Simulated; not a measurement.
# As_Cs (0) in a 24-atom cell of CsLuS2 (R-3m), part 3 of 3

Wanted: the geometry of As_Cs at charge 0 in CsLuS2 (R-3m), and the states that it brings. We take a cell of 24 host atoms with 1 Cs taken out and 1 As put in.

Plane-wave PAW DFT, PBEsol; relaxation and single points of a defect supercell.

So far. Step 3 (Levels and charges at this geometry): Under PBEsol at the first k-point of a 2×2×2 shifted mesh, the highest filled state is spread over 3 of 24 atoms, and the lowest empty one, 1.36 eV above it, is spread over 10 of 24 atoms.

**5. One more run at this charge**

Level of this step: plane-wave DFT, revPBE; single point of a neutral defect supercell on the structure relaxed with PBEsol, settings changed.

The same structure is run with another model, to see what that does to the forces and levels; the change is named below.

The input, q0.try2/input.yaml:

```yaml
crystal:
  lattice:
    - [-3.95121916, 6.84371234, 0.0]
    - [-11.85365748, 0.0, 0.0]
    - [-1.97560958, 1.14061872, 7.90731283]
  atoms:
    - { symbol: Cs, position: [0.00394838, 0.00085025, -0.00582013] }
    - { symbol: Lu, position: [0.25012382, 0.16649588, 0.49365735] }
    - { symbol: S, position: [0.11105306, 0.07578029, 0.31846114] }
    - { symbol: S, position: [0.3893037, 0.25025483, 0.68319406] }
    - { symbol: Cs, position: [-0.03894959, 0.36207749, -0.00336508] }
    - { symbol: Lu, position: [0.2617796, 0.48537363, 0.50564431] }
    - { symbol: S, position: [0.1107108, 0.40710859, 0.31859561] }
    - { symbol: S, position: [0.38984479, 0.58910851, 0.67518712] }
    - { symbol: Cs, position: [0.00879401, 0.6635907, -0.01377948] }
    - { symbol: Lu, position: [0.25250584, 0.83349628, 0.49587439] }
    - { symbol: S, position: [0.1527567, 0.72161698, 0.30392366] }
    - { symbol: S, position: [0.39628204, 0.91959415, 0.66645417] }
    - { symbol: Cs, position: [0.49621231, 0.00058993, -0.00500172] }
    - { symbol: Lu, position: [0.75282499, 0.16544033, 0.49768512] }
    - { symbol: S, position: [0.61377675, 0.07711098, 0.31182852] }
    - { symbol: S, position: [0.89156086, 0.25127224, 0.68091578] }
    - { symbol: Cs, position: [0.49540615, 0.34712786, 0.00271829] }
    - { symbol: Lu, position: [0.75150716, 0.48813659, 0.50248439] }
    - { symbol: S, position: [0.61275283, 0.40117906, 0.32606098] }
    - { symbol: S, position: [0.88576962, 0.60400725, 0.64566091] }
    - { symbol: As, position: [0.41604186, 0.73698917, 0.11940746] }
    - { symbol: Lu, position: [0.74010584, 0.84740061, 0.49989172] }
    - { symbol: S, position: [0.60660949, 0.72842323, 0.30098621] }
    - { symbol: S, position: [0.89333028, 0.91781092, 0.67176419] }
  host:
    repeats: [2, 3, 1]
    atoms:
      - { symbol: Cs, position: [0.0, 0.0, 0.0] }
      - { symbol: Lu, position: [0.5, 0.5, 0.5] }
      - { symbol: S, position: [0.22699296, 0.22699296, 0.31902112] }
      - { symbol: S, position: [0.77300704, 0.77300704, 0.68097888] }
basis:
  ecutwfc: 420
  xc_grid: 2
  precision: f64
hamiltonian:
  xc: revpbe
kpoints:
  mp_grid: { grid: [1, 1, 1] }
scf:
  occupations: { method: fermi_dirac, width: 0.01 }
  eigensolver: { kind: davidson }
  max_iter: 100
output:
  forces: true
  eigenvalues: true
  charged_corrections:
    epsilon: [5.65, 5.65, 4.94]
    static_epsilon: [14.45, 14.45, 10.27]
    defect_position: [0.5, 0.666667, 0.0]
```

Started as:

```bash
> dft run input.yaml --threads 2 --pin off --max-ram 3768MiB --backend cpu --events-out ev --progress --plain --runs-dir out
```

Numbers of over 12 decimals in the logs are rounded to 6 here.

The log of the run:

```text
[...]
Crystal: 24 atoms, lattice volume = 641.465 Å³
Basis set: ecut = 420 eV, 12569 PW (Γ), exchange–correlation on 108×160×120 points (8 copies of the dense FFT grid, shifted against one another)
Bands: 170, of which v1, the nominal top of the filled ones, is band 141 counted from 1 (140 counted from 0)
Symmetry: 1 space group operations
[...]
k-points: 1
[...]
SCF iter   1: F=—  HF=-132587.567965 eV  |F-HF|=—  |Δ(HF+E_count)|=         —  Δρ=3.58e-3  dr2=1.91e-1  ethr=1.77e-3  ⟨swp⟩=19.0  Hψ=925  notcnv=0
[...]
SCF iter   3: F=—  HF=-132587.550846 eV  |F-HF|=—  |Δ(HF+E_count)|=   1.32e-3  Δρ=7.20e-4  dr2=4.58e-3  ethr=1.47e-6  ⟨swp⟩=6.0  Hψ=856  notcnv=0  defer=3
automatic band count: iteration 3 solves 157 bands in place of 170: the levels show a gap, and the empty bands left out lie too high to hold charge; the band table lists the bands solved (type scf.n_extra_bands for more)
SCF iter   4: F=—  HF=-132587.550656 eV  |F-HF|=—  |Δ(HF+E_count)|=   1.90e-4  Δρ=4.86e-4  dr2=1.63e-3  ethr=1.47e-6  ⟨swp⟩=7.0  Hψ=502  notcnv=0  defer=1
[...]
SCF iter  11: F=-132587.551114 eV  HF=-132587.551114 eV  |F-HF|=2.01e-8  |Δ(HF+E_count)|=   2.07e-7  Δρ=1.79e-6  dr2=4.23e-8  ethr=9.84e-11  ⟨swp⟩=4.0  Hψ=420  notcnv=0
SCF 1 converged in 11 iterations: F = -132587.551114 eV  dr2 = 4.23e-8
  Residual-converged pass: ⟨swp⟩=4.0  Hψ=409  notcnv=0  max |occ|·‖R‖ = 5.1e-6 eV (tolerance 6.7e-6 eV)  dr2=4.23e-8  dr2_onsite=2.96e-8  max |Δocc| = 0.0e0
[...]
SCF converged after 11 iterations
Free energy (F): -132587.551114 eV
[...]
Internal energy: -132587.551114 eV  (E = F + TS)
E sigma→0 (E₀):  -132587.551114 eV
Fermi energy:    9.362019 eV
[...]
--- Forces (eV/Å), atoms counted from 1 ---
  atom   1  Cs    -0.00414423    -0.05210887    -0.01535229
  atom   2  Lu     0.01555741    -0.00573814     0.00190539
  [... 2 atoms left out ...]
  atom   5  Cs    -0.00199327     0.01236268    -0.03792698
  [... 2 atoms left out ...]
  atom   8  S     -0.05313122     0.00328878     0.19633568
  atom   9  Cs    -0.01693169    -0.03105502     0.00442890
  [... 1 atom left out ...]
  atom  11  S      0.03577573    -0.14402050    -0.08755514
  atom  12  S      0.01111004    -0.02195155     0.23997754
  [... 4 atoms left out ...]
  atom  17  Cs     0.01650488    -0.00652984    -0.03168131
  [... 1 atom left out ...]
  atom  19  S      0.00673783     0.01940089    -0.21722504
  atom  20  S      0.02452558    -0.02273523     0.24021971
  atom  21  As     0.13215877     0.08857104    -0.24778326
  [... 1 atom left out ...]
  atom  23  S     -0.08076554     0.13943458    -0.08256826
  [... 1 atom left out ...]
  max |Σ_I F_I| component: 3.48e-5 eV/Å
--- Band table (eV) ---
[...]
```

It took 12 s on 2 threads of Arm Neoverse V2, shared host; peak memory 0.8 GiB; 23 s of CPU time.

The change under test: scf.eigensolver.kind = "davidson", basis.precision = "f64" and hamiltonian.xc = "revpbe" (was "pbesol"). Keys that steer the run, such as step limits, occupations and the start, can differ too, as the input shows.

With another functional, other potentials or another cell content the total energies don't compare. The largest force component is 0.248 eV/Å.

**6. Results**

```json
{
  "charge": "0",
  "total moment": "none, the run has no spin polarisation",
  "energy gained in the first finished relaxation of this state as set up": "2.13 eV, from the randomly displaced start",
  "largest displacement from the ideal sites": "1.27 Å",
  "neighbours of As21": "S 2.32, S 2.32, Lu 3.30, Cs 3.37, Cs 3.37, S 3.60 Å",
  "move of As21 off its site": "1.27 Å",
  "highest filled state at the first k-point": "spread over 3 of 24 atoms",
  "lowest empty state at the first k-point": "1.36 eV above it, spread over 10 of 24 atoms"
}
```

**Reading.** At charge 0 the cell relaxes by 2.13 eV from its start (a figure that depends in part on that start) in its first finished relaxation; after the last one (PBEsol) atoms stand up to 1.27 Å from the ideal sites; at the first k-point the highest filled state is spread over 3 of 24 atoms and the lowest empty one lies 1.36 eV above it. The energy fell by 2.127 eV from the randomly displaced start; against the sites as typed, As21 ends farthest off, by 1.27 Å, once the mean shift is taken out. As21 ends 1.28 Å from where it was put, so the defect's name tells the start alone. Fixed occupations did not converge here, and a width of 0.01 eV did. Limits: the images are only 7.9 Å apart; PBEsol makes the gap too small and tends to spread out bound carriers; spin–orbit coupling, which can matter with heavy atoms, is left out; force components of up to 0.27 eV/Å remain in a run at the final settings.

[Logs are printed without paths, hosts, clocks, repeated set-up lines and the standing remarks that a program may print on its own settings, such as how far it seeks lower states.]

[Hosts, paths, dates, database ids (printed as entryN), source tags and the programs' standing remarks are cut or masked in the printed files.]

[A defect's name tells the site on which it was built; relaxed atoms can leave that site.]

[For some hosts the program warned that the k-mesh of the response run may be too coarse for force constants and the static dielectric constant; such warnings are not shown here.]
